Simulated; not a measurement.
# Magnetic state of NaNiO2 from several starts, part 2 of 2

Wanted: the moments of NaNiO2 and the energy of each order that was tried.

Plane-wave spin-polarised DFT; first run at PBEsol with U = 6 eV on Ni d; each input names its own settings.

So far, largest site moment (μB): step 2 (order 1, typed as ferro +) 1.15; step 3 (order 2, typed as antiferro q=(0,1/2,1/2) +−) 1.11.

In doubt: couplings from runs with rigid moments are approximate, which bears on exchange couplings and what follows from them.

**4. Run 3 (antiferro q=(0,1/2,0) +−)**

Level of this step: PBEsol with U = 6 eV on Ni d; plane-wave spin-polarised DFT, collinear, default PAW files, self-consistent single point.

A self-consistent run from these starting moments shows which magnetic state they lead to.

The shells start from the occupation matrices of the lowest run so far, in the hope that the orders share one orbital state.

The cell is doubled to 8 atoms to hold this order.

This run holds the same structure in another cell (c 5.474 → 5.590 Å, α 76.3 → 108.0°, β 90.6 → 108.0°).

The input, input.yaml:

```yaml
crystal:
  lattice:
    - [2.665, -1.43, 0.0]
    - [5.33, 2.86, 0.0]
    - [-1.9576592612, 0.0, 5.2359975379]
  atoms:
    - { symbol: Na, position: [0.5, 0.25, 0.5] }
    - { symbol: Na, position: [0.5, 0.75, 0.5] }
    - { symbol: Ni, position: [0.0, 0.0, 0.0], spin: 2.0 }
    - { symbol: Ni, position: [0.0, 0.5, 0.0], spin: -2.0 }
    - { symbol: O, position: [0.278, 0.139, 0.795] }
    - { symbol: O, position: [0.278, 0.639, 0.795] }
    - { symbol: O, position: [0.722, 0.361, 0.205] }
    - { symbol: O, position: [0.722, 0.861, 0.205] }
magnetization:
  spin_polarized: true
kpoints:
  mp_grid: { grid: [12, 6, 6] }
hamiltonian:
  xc: pbesol
  hubbard:
    occupation_matrices:
      a1_more:
        matrix:
          - [0.9975, -0.0013, 0.0, -0.0003, 0.0]
          - [-0.0013, 0.9918, 0.0, -0.004, 0.0]
          - [0.0, 0.0, 0.8031, 0.0, 0.1278]
          - [-0.0003, -0.004, 0.0, 0.9945, 0.0]
          - [0.0, 0.0, 0.1278, 0.0, 0.9137]
      a1_less:
        matrix:
          - [0.9949, 0.0311, 0.0, 0.0251, 0.0]
          - [0.0311, 0.5145, 0.0, -0.3858, 0.0]
          - [0.0, 0.0, 0.5563, 0.0, 0.3176]
          - [0.0251, -0.3858, 0.0, 0.6891, 0.0]
          - [0.0, 0.0, 0.3176, 0.0, 0.7683]
    sites:
      - { site: 2, l: d, u_eff: 6.0, starting_ns: [{ spin: up, occupation_matrix: a1_more }, { spin: down, occupation_matrix: a1_less }] }
      - { site: 3, l: d, u_eff: 6.0, starting_ns: [{ spin: up, occupation_matrix: a1_less }, { spin: down, occupation_matrix: a1_more }] }
scf:
  occupations: { method: fermi_dirac, width: 0.05 }
  lower_state_search: "off"
checkpoint:
  write: ground.run
  compress: false
  write_wavefunctions: false
  write_every: 100000
```

Started as:

```bash
$ dft run input.yaml --threads 2 --pin off --max-ram 5120MiB --backend cpu --events-out ev --progress --plain --runs-dir out
```

Numbers of over 12 decimals in the logs are rounded to 6 here.

Log:

```text
[...]
Crystal: 8 atoms, lattice volume = 79.816 Å³
Basis set: ecut = 420 eV, 1561 PW (Γ)
Bands: 50, of which v1, the nominal top of the filled ones, is band 39 counted from 1 (38 counted from 0)
Symmetry: 2 space group operations
[...]
k-points: 220 of 432
[...]
Starting moments: Σ|m| = 4 μB on 2 of 8 sites
[...]
Free energy (F): -16799.484531 eV
[...]
Internal energy: -16799.481278 eV  (E = F + TS)
E sigma→0 (E₀):  -16799.482905 eV
Entropy (-TS):   -0.003253 eV (-0.407 meV/atom)
Fermi energy:    8.789258 eV
[...]
--- Specified on-site occupations, and those of the state reported ---
  electrons in the specified blocks: 16.4474 specified, 16.4520 found
[...]
Occupation matrices written to <dir>
[key lines of the parts left out:]
SCF converged after 19 iterations
Magnetization: -0.0000 μB (39.0000 up, 39.0000 down)
```

Run time: 94 s. Hardware: 2 threads of Arm Neoverse V1, shared host; peak memory 1.5 GiB; 3.1 min of CPU time.

Site moment by atom:

```
atom  site moment (μB)
 Na1              0.00
 Na2              0.00
 Ni3              1.10
 Ni4             -1.10
  O5              0.06
  O6             -0.06
  O7             -0.06
  O8              0.06
```

The run ends antiferromagnetic, with moments up to 1.10 μB, 2.61 meV an atom above the first run in free energy.

**5. Start 4: antiferro q=(0,0,1/2) +−**

A self-consistent run from these starting moments shows which magnetic state they lead to.

To compare like with like, the orbital state of the lowest run so far is carried over.

This order needs a doubled cell of 8 atoms.

This run holds the same structure in another cell (b 6.049 → 3.024 Å, c 5.590 → 11.180 Å).

input.yaml, the sections that differ from step 4:

```yaml
crystal:
  lattice:
    - [2.665, -1.43, 0.0]
    - [2.665, 1.43, 0.0]
    - [-3.9153185224, 0.0, 10.4719950758]
  atoms:
    - { symbol: Na, position: [0.5, 0.5, 0.25] }
    - { symbol: Na, position: [0.5, 0.5, 0.75] }
    - { symbol: Ni, position: [0.0, 0.0, 0.0], spin: 2.0 }
    - { symbol: Ni, position: [0.0, 0.0, 0.5], spin: -2.0 }
    - { symbol: O, position: [0.278, 0.278, 0.3975] }
    - { symbol: O, position: [0.278, 0.278, 0.8975] }
    - { symbol: O, position: [0.722, 0.722, 0.1025] }
    - { symbol: O, position: [0.722, 0.722, 0.6025] }
kpoints:
  mp_grid: { grid: [12, 12, 3] }
# magnetization, hamiltonian, scf, checkpoint: as in step 4
```

Log:

```text
[...]
Crystal: 8 atoms, lattice volume = 79.816 Å³
Basis set: ecut = 420 eV, 1543 PW (Γ)
Bands: 50, of which v1, the nominal top of the filled ones, is band 39 counted from 1 (38 counted from 0)
Symmetry: 4 space group operations
[...]
k-points: 121 of 432
[...]
Starting moments: Σ|m| = 4 μB on 2 of 8 sites
[...]
Free energy (F): -16799.499960 eV
[...]
Internal energy: -16799.494650 eV  (E = F + TS)
E sigma→0 (E₀):  -16799.497305 eV
Entropy (-TS):   -0.005311 eV (-0.664 meV/atom)
Fermi energy:    8.832751 eV
[...]
--- Specified on-site occupations, and those of the state reported ---
  electrons in the specified blocks: 16.4474 specified, 16.4483 found
[...]
Occupation matrices written to <dir>
[key lines of the parts left out:]
SCF converged after 17 iterations
Magnetization: -0.0000 μB (39.0000 up, 39.0000 down)
```

Wall time 48 s (2 threads); peak memory 0.98 GiB.

The run ends antiferromagnetic, with moments up to 1.14 μB, 0.685 meV an atom above the first run in free energy.

**6. Start 5: antiferro q=(1/2,1/2,1/2) +−**

The shells start from the occupation matrices of the lowest run so far, in the hope that the orders share one orbital state.

This order needs a doubled cell of 8 atoms.

This run holds the same structure in another cell (a 3.024 → 6.049 Å, b 3.024 → 5.330 Å, c 11.180 → 5.474 Å, α 108.0 → 82.6°, β 108.0 → 76.3°, γ 56.4 → 28.2°).

input.yaml, the sections that differ from step 5:

```yaml
crystal:
  lattice:
    - [5.33, -2.86, 0.0]
    - [5.33, 0.0, 0.0]
    - [0.7073407388, -1.43, 5.2359975379]
  atoms:
    - { symbol: Na, position: [0.75, 0.5, 0.5] }
    - { symbol: Na, position: [0.25, 0.5, 0.5] }
    - { symbol: Ni, position: [0.0, 0.0, 0.0], spin: 2.0 }
    - { symbol: Ni, position: [0.5, 0.0, 0.0], spin: -2.0 }
    - { symbol: O, position: [0.6025, 0.278, 0.795] }
    - { symbol: O, position: [0.1025, 0.278, 0.795] }
    - { symbol: O, position: [0.8975, 0.722, 0.205] }
    - { symbol: O, position: [0.3975, 0.722, 0.205] }
kpoints:
  mp_grid: { grid: [12, 12, 12] }
# magnetization, hamiltonian, scf, checkpoint: as in step 5
```

Log:

```text
[...]
Free energy (F): -16799.507717 eV
[...]
Internal energy: -16799.505647 eV  (E = F + TS)
E sigma→0 (E₀):  -16799.506682 eV
Entropy (-TS):   -0.002069 eV (-0.259 meV/atom)
Fermi energy:    8.750590 eV
[...]
--- Specified on-site occupations, and those of the state reported ---
  electrons in the specified blocks: 16.4474 specified, 16.4474 found
[...]
Occupation matrices written to <dir>
[key lines of the parts left out:]
SCF converged after 19 iterations
Magnetization: 0.0000 μB (39.0000 up, 39.0000 down)
```

It took 1.8 min on 2 threads; peak memory 2.5 GiB; 3.6 min of CPU time.

The run ends antiferromagnetic, with moments up to 1.14 μB, 0.285 meV an atom below the first run in free energy.

**7. Order 6, typed as ferro +**

An open shell under U can end in several orbital states, so this order is run again from the occupation matrices of the lowest run so far.

The input, input.yaml:

```yaml
crystal:
  lattice:
    - [2.665, -1.43, 0.0]
    - [2.665, 1.43, 0.0]
    - [-1.9576592612, 0.0, 5.2359975379]
  atoms:
    - { symbol: Na, position: [0.5, 0.5, 0.5] }
    - { symbol: Ni, position: [0.0, 0.0, 0.0], spin: 2.0 }
    - { symbol: O, position: [0.278, 0.278, 0.795] }
    - { symbol: O, position: [0.722, 0.722, 0.205] }
magnetization:
  spin_polarized: true
kpoints:
  mp_grid: { grid: [12, 12, 6] }
hamiltonian:
  xc: pbesol
  hubbard:
    occupation_matrices:
      a1_more:
        matrix:
          - [0.9978, -0.0007, 0.0, -0.0005, 0.0]
          - [-0.0007, 0.9952, 0.0, -0.002, 0.0]
          - [0.0, 0.0, 0.805, 0.0, 0.137]
          - [-0.0005, -0.002, 0.0, 0.9967, 0.0]
          - [0.0, 0.0, 0.137, 0.0, 0.9007]
      a1_less:
        matrix:
          - [0.9934, 0.034, 0.0, 0.0286, 0.0]
          - [0.034, 0.5228, 0.0, -0.3828, 0.0]
          - [0.0, 0.0, 0.5428, 0.0, 0.3127]
          - [0.0286, -0.3828, 0.0, 0.6877, 0.0]
          - [0.0, 0.0, 0.3127, 0.0, 0.7809]
    sites:
      - { site: 1, l: d, u_eff: 6.0, starting_ns: [{ spin: up, occupation_matrix: a1_more }, { spin: down, occupation_matrix: a1_less }] }
scf:
  occupations: { method: fermi_dirac, width: 0.05 }
  lower_state_search: "off"
checkpoint:
  write: ground.run
  compress: false
  write_wavefunctions: false
  write_every: 100000
```

Log:

```text
[...]
Crystal: 4 atoms, lattice volume = 39.908 Å³
Basis set: ecut = 420 eV, 775 PW (Γ)
Bands: 25, of which v1, the nominal top of the filled ones, is band 20 counted from 1 (19 counted from 0)
Symmetry: 4 space group operations
[...]
k-points: 242 of 864
[...]
Starting moments: Σ|m| = 2 μB on 1 of 4 sites
[...]
Free energy (F): -8399.752718 eV
[...]
Internal energy: -8399.749544 eV  (E = F + TS)
E sigma→0 (E₀):  -8399.751131 eV
Entropy (-TS):   -0.003174 eV (-0.794 meV/atom)
Fermi energy:    8.804363 eV
[...]
--- Specified on-site occupations, and those of the state reported ---
  electrons in the specified blocks: 8.2230 specified, 8.2241 found
[...]
Occupation matrices written to <dir>
[key lines of the parts left out:]
SCF converged after 18 iterations
Magnetization: 1.0000 μB (20.0000 up, 19.0000 down)
```

Elapsed: 23 s, on 2 threads; peak memory 0.65 GiB.

The run ends ferromagnetic, with moments up to 1.15 μB.

It ends on the same state as the earlier run of this order.

**8. Run 7 (antiferro q=(0,0,1/2) +−)**

An open shell under U can end in several orbital states, so this order is run again from the occupation matrices of the lowest run so far.

input.yaml, as its differences from that of step 7:

```diff
@@ -4,8 +4,12 @@
     - [2.665, 1.43, 0.0]
-    - [-1.9576592612, 0.0, 5.2359975379]
+    - [-3.9153185224, 0.0, 10.4719950758]
   atoms:
-    - { symbol: Na, position: [0.5, 0.5, 0.5] }
+    - { symbol: Na, position: [0.5, 0.5, 0.25] }
+    - { symbol: Na, position: [0.5, 0.5, 0.75] }
     - { symbol: Ni, position: [0.0, 0.0, 0.0], spin: 2.0 }
-    - { symbol: O, position: [0.278, 0.278, 0.795] }
-    - { symbol: O, position: [0.722, 0.722, 0.205] }
+    - { symbol: Ni, position: [0.0, 0.0, 0.5], spin: -2.0 }
+    - { symbol: O, position: [0.278, 0.278, 0.3975] }
+    - { symbol: O, position: [0.278, 0.278, 0.8975] }
+    - { symbol: O, position: [0.722, 0.722, 0.1025] }
+    - { symbol: O, position: [0.722, 0.722, 0.6025] }
 magnetization:
@@ -13,3 +17,3 @@
 kpoints:
-  mp_grid: { grid: [12, 12, 6] }
+  mp_grid: { grid: [12, 12, 3] }
 hamiltonian:
@@ -33,3 +37,4 @@
     sites:
-      - { site: 1, l: d, u_eff: 6.0, starting_ns: [{ spin: up, occupation_matrix: a1_more }, { spin: down, occupation_matrix: a1_less }] }
+      - { site: 2, l: d, u_eff: 6.0, starting_ns: [{ spin: up, occupation_matrix: a1_more }, { spin: down, occupation_matrix: a1_less }] }
+      - { site: 3, l: d, u_eff: 6.0, starting_ns: [{ spin: up, occupation_matrix: a1_less }, { spin: down, occupation_matrix: a1_more }] }
 scf:
```

Log:

```text
[...]
Crystal: 8 atoms, lattice volume = 79.816 Å³
Basis set: ecut = 420 eV, 1543 PW (Γ)
Bands: 50, of which v1, the nominal top of the filled ones, is band 39 counted from 1 (38 counted from 0)
Symmetry: 4 space group operations
[...]
k-points: 121 of 432
[...]
Starting moments: Σ|m| = 4 μB on 2 of 8 sites
[...]
Free energy (F): -16799.499960 eV
[...]
Internal energy: -16799.494642 eV  (E = F + TS)
E sigma→0 (E₀):  -16799.497301 eV
Entropy (-TS):   -0.005318 eV (-0.665 meV/atom)
Fermi energy:    8.832603 eV
[...]
--- Specified on-site occupations, and those of the state reported ---
  electrons in the specified blocks: 16.4460 specified, 16.4484 found
[...]
Occupation matrices written to <dir>
[key lines of the parts left out:]
SCF converged after 20 iterations
Magnetization: 0.0000 μB (39.0000 up, 39.0000 down)
```

Wall time 52 s (2 threads); peak memory 0.98 GiB.

The run ends antiferromagnetic, with moments up to 1.14 μB, 0.685 meV an atom above the first run in free energy.

It ends on the same state as the earlier run of this order.

**9. Order 8, typed as antiferro q=(0,1/2,1/2) +−**

The same order again, its shells started from the orbital state of the lowest run.

input.yaml, the sections that differ from step 8:

```yaml
crystal:
  lattice:
    - [2.665, -1.43, 0.0]
    - [5.33, 2.86, 0.0]
    - [0.7073407388, 1.43, 5.2359975379]
  atoms:
    - { symbol: Na, position: [0.5, 0.0, 0.5] }
    - { symbol: Na, position: [0.5, 0.5, 0.5] }
    - { symbol: Ni, position: [0.0, 0.0, 0.0], spin: 2.0 }
    - { symbol: Ni, position: [0.0, 0.5, 0.0], spin: -2.0 }
    - { symbol: O, position: [0.278, 0.7415, 0.795] }
    - { symbol: O, position: [0.278, 0.2415, 0.795] }
    - { symbol: O, position: [0.722, 0.2585, 0.205] }
    - { symbol: O, position: [0.722, 0.7585, 0.205] }
kpoints:
  mp_grid: { grid: [12, 6, 6] }
# magnetization, hamiltonian, scf, checkpoint: as in step 8
```

Log:

```text
[...]
Crystal: 8 atoms, lattice volume = 79.816 Å³
Basis set: ecut = 420 eV, 1557 PW (Γ)
Bands: 50, of which v1, the nominal top of the filled ones, is band 39 counted from 1 (38 counted from 0)
Symmetry: 2 space group operations
[...]
k-points: 220 of 432
[...]
Starting moments: Σ|m| = 4 μB on 2 of 8 sites
[...]
Free energy (F): -16799.488493 eV
[...]
Internal energy: -16799.484781 eV  (E = F + TS)
E sigma→0 (E₀):  -16799.486637 eV
Entropy (-TS):   -0.003712 eV (-0.464 meV/atom)
Fermi energy:    8.771949 eV
[...]
--- Specified on-site occupations, and those of the state reported ---
  electrons in the specified blocks: 16.4460 specified, 16.4519 found
[...]
Occupation matrices written to <dir>
[key lines of the parts left out:]
SCF converged after 20 iterations
Magnetization: 0.0000 μB (39.0000 up, 39.0000 down)
```

The job ended after 96 s (2 threads; peak memory 1.5 GiB).

The run ends antiferromagnetic, with moments up to 1.11 μB, 2.12 meV an atom above the first run in free energy.

It ends on the same state as the earlier run of this order.

**10. Start 9: antiferro q=(0,1/2,0) +−**

The same order again, its shells started from the orbital state of the lowest run.

input.yaml, the sections that differ from step 9:

```yaml
crystal:
  lattice:
    - [2.665, -1.43, 0.0]
    - [5.33, 2.86, 0.0]
    - [-1.9576592612, 0.0, 5.2359975379]
  atoms:
    - { symbol: Na, position: [0.5, 0.25, 0.5] }
    - { symbol: Na, position: [0.5, 0.75, 0.5] }
    - { symbol: Ni, position: [0.0, 0.0, 0.0], spin: 2.0 }
    - { symbol: Ni, position: [0.0, 0.5, 0.0], spin: -2.0 }
    - { symbol: O, position: [0.278, 0.139, 0.795] }
    - { symbol: O, position: [0.278, 0.639, 0.795] }
    - { symbol: O, position: [0.722, 0.361, 0.205] }
    - { symbol: O, position: [0.722, 0.861, 0.205] }
# magnetization, kpoints, hamiltonian, scf, checkpoint: as in step 9
```

Log:

```text
[...]
Crystal: 8 atoms, lattice volume = 79.816 Å³
Basis set: ecut = 420 eV, 1561 PW (Γ)
Bands: 50, of which v1, the nominal top of the filled ones, is band 39 counted from 1 (38 counted from 0)
Symmetry: 2 space group operations
[...]
k-points: 220 of 432
[...]
Starting moments: Σ|m| = 4 μB on 2 of 8 sites
[...]
Free energy (F): -16799.484531 eV
[...]
Internal energy: -16799.481280 eV  (E = F + TS)
E sigma→0 (E₀):  -16799.482905 eV
Entropy (-TS):   -0.003251 eV (-0.406 meV/atom)
Fermi energy:    8.789253 eV
[...]
--- Specified on-site occupations, and those of the state reported ---
  electrons in the specified blocks: 16.4460 specified, 16.4520 found
[...]
Occupation matrices written to <dir>
[key lines of the parts left out:]
SCF converged after 19 iterations
Magnetization: 0.0000 μB (39.0000 up, 39.0000 down)
```

The job ended after 95 s (2 threads; peak memory 1.5 GiB).

The run ends antiferromagnetic, with moments up to 1.10 μB, 2.61 meV an atom above the first run in free energy.

It ends on the same state as the earlier run of this order.

**11. The states side by side**

Lowest of the starts tried; no proof of the ground state. Ranking, by row:

| typed order | final state | order kept | energy over the lowest (meV an atom) | energy (meV a magnetic atom) | largest moment (μB) | net moment (μB a cell) | atoms |
| --- | --- | --- | --- | --- | --- | --- | --- |
| antiferro q=(1/2,1/2,1/2) +- | antiferromagnetic | yes | 0 | 0 | 1.142 | 0 | 8 |
| ferro + | ferromagnetic | yes | 0.285 | 1.14 | 1.149 | 1 | 4 |
| antiferro q=(0,0,1/2) +- | antiferromagnetic | yes | 0.97 | 3.878 | 1.14 | 0 | 8 |
| antiferro q=(0,1/2,1/2) +- | antiferromagnetic | yes | 2.403 | 9.612 | 1.11 | 0 | 8 |
| antiferro q=(0,1/2,0) +- | antiferromagnetic | yes | 2.898 | 11.59 | 1.104 | 0 | 8 |

**12. Check by the couplings**

Couplings from a run on the lowest state (rigid moments), the nearest shells, then any above a tenth of the largest J:

```
 pair  distance (Å)  mean J (meV)  range within the shell (meV)
Ni–Ni          2.86         0.192                             0
Ni–Ni          3.02          1.37                             0
Ni–Ni          5.05       -0.0509                             0
Ni–Ni          5.33       -0.0438                             0
Ni–Ni          5.47        0.0254                             0
Ni–Ni          5.59      -0.00132                             0
Ni–Ni          5.72        -0.186                             0
Ni–Ni          6.05          1.01                             0
Ni–Ni          6.28         0.294                             0
```

With E = −Σ J e·e over ordered pairs, summed pair by pair out to 11.54 Å, the orders cost (meV a magnetic atom):

| typed order | self-consistent | from the couplings |
| --- | --- | --- |
| antiferro q=(1/2,1/2,1/2) +- | 0.0 | 0.0 |
| ferro + | 1.1 | -13.1 |
| antiferro q=(0,0,1/2) +- | 3.9 | -10.9 |
| antiferro q=(0,1/2,1/2) +- | 9.6 | -7.3 |
| antiferro q=(0,1/2,0) +- | 11.6 | -5.0 |

**13. Summary of results**

```
lowest state found                : antiferromagnetic (typed antiferro q=(1/2,1/2,1/2) +−)
largest site moment in that state : 1.14 μB
net moment a cell in that state   : 0 μB
next state                        : ferromagnetic, 1.14 meV a magnetic atom higher
```

**Reading.** Of the runs that finished, the antiferromagnetic state from the start «antiferro q=(1/2,1/2,1/2) +−» lies lowest, with moments up to 1.14 μB, 1.1 meV a magnetic atom below the next, a ferromagnetic state. The two lowest states lie so close that the mesh, the functional or spin–orbit coupling could swap them. The moments on Ni change by no more than 4 % between the orders, so they keep their size. A coupling run on the lowest state with moments reads a negative rotation (-26 meV a cell at q = (0.00, 0.00, 0.00) of its cell, a point of a coarse mesh), so another order, collinear or not, may lie lower; for orders in the ranking the self-consistent energies outweigh this reading. The couplings rank the orders otherwise than the self-consistent runs; why was not tested. These are free energies at a smearing of 0.05 eV; extrapolated to zero width the step to the next state is 2.21 meV a magnetic atom.

To bear in mind: The k meshes of the cells are not all equivalent, which blurs small differences. Only free energies at a smearing of 0.05 eV are compared; with states at the Fermi level the differences shift at zero width. Only 5 distinct end states were reached, which is no proof of the ground state: further patterns and wavevectors are not in the ranking. Computed site moments are spin alone, inside a sphere; measured ones hold the orbital part as well. The cell is a database entry; whether it is the phase that this substance takes at low temperature was not checked, so the results belong to this structure alone. The program's own search for lower states was off in the run that this rests on.

Comparison with the measured values:

| quantity | measured | PBEsol with U = 6 eV on Ni d |
| --- | --- | --- |
| moment (Ni) (μB) | 1 | 1.14 (+14.2 %) |

Measured values from arxiv:cond-mat/0409727 (2004).

**Verdict.** The moment is off by +14.2 %. No cell relaxation is part of this session.

[Logs and program files are shortened in this print: banners, set-up blocks, solver, clock and traceback lines can be left out without a mark of their own.]

[Logs are printed without paths, hosts, clocks, repeated set-up lines and the standing remarks that a program may print on its own settings, such as how far it seeks lower states.]

[Hosts, paths, dates, database ids (printed as entryN), source tags and the programs' standing remarks are cut or masked in the printed files.]

[Where a cell is said to come from a database of computed structures, the database is the Materials Project.]
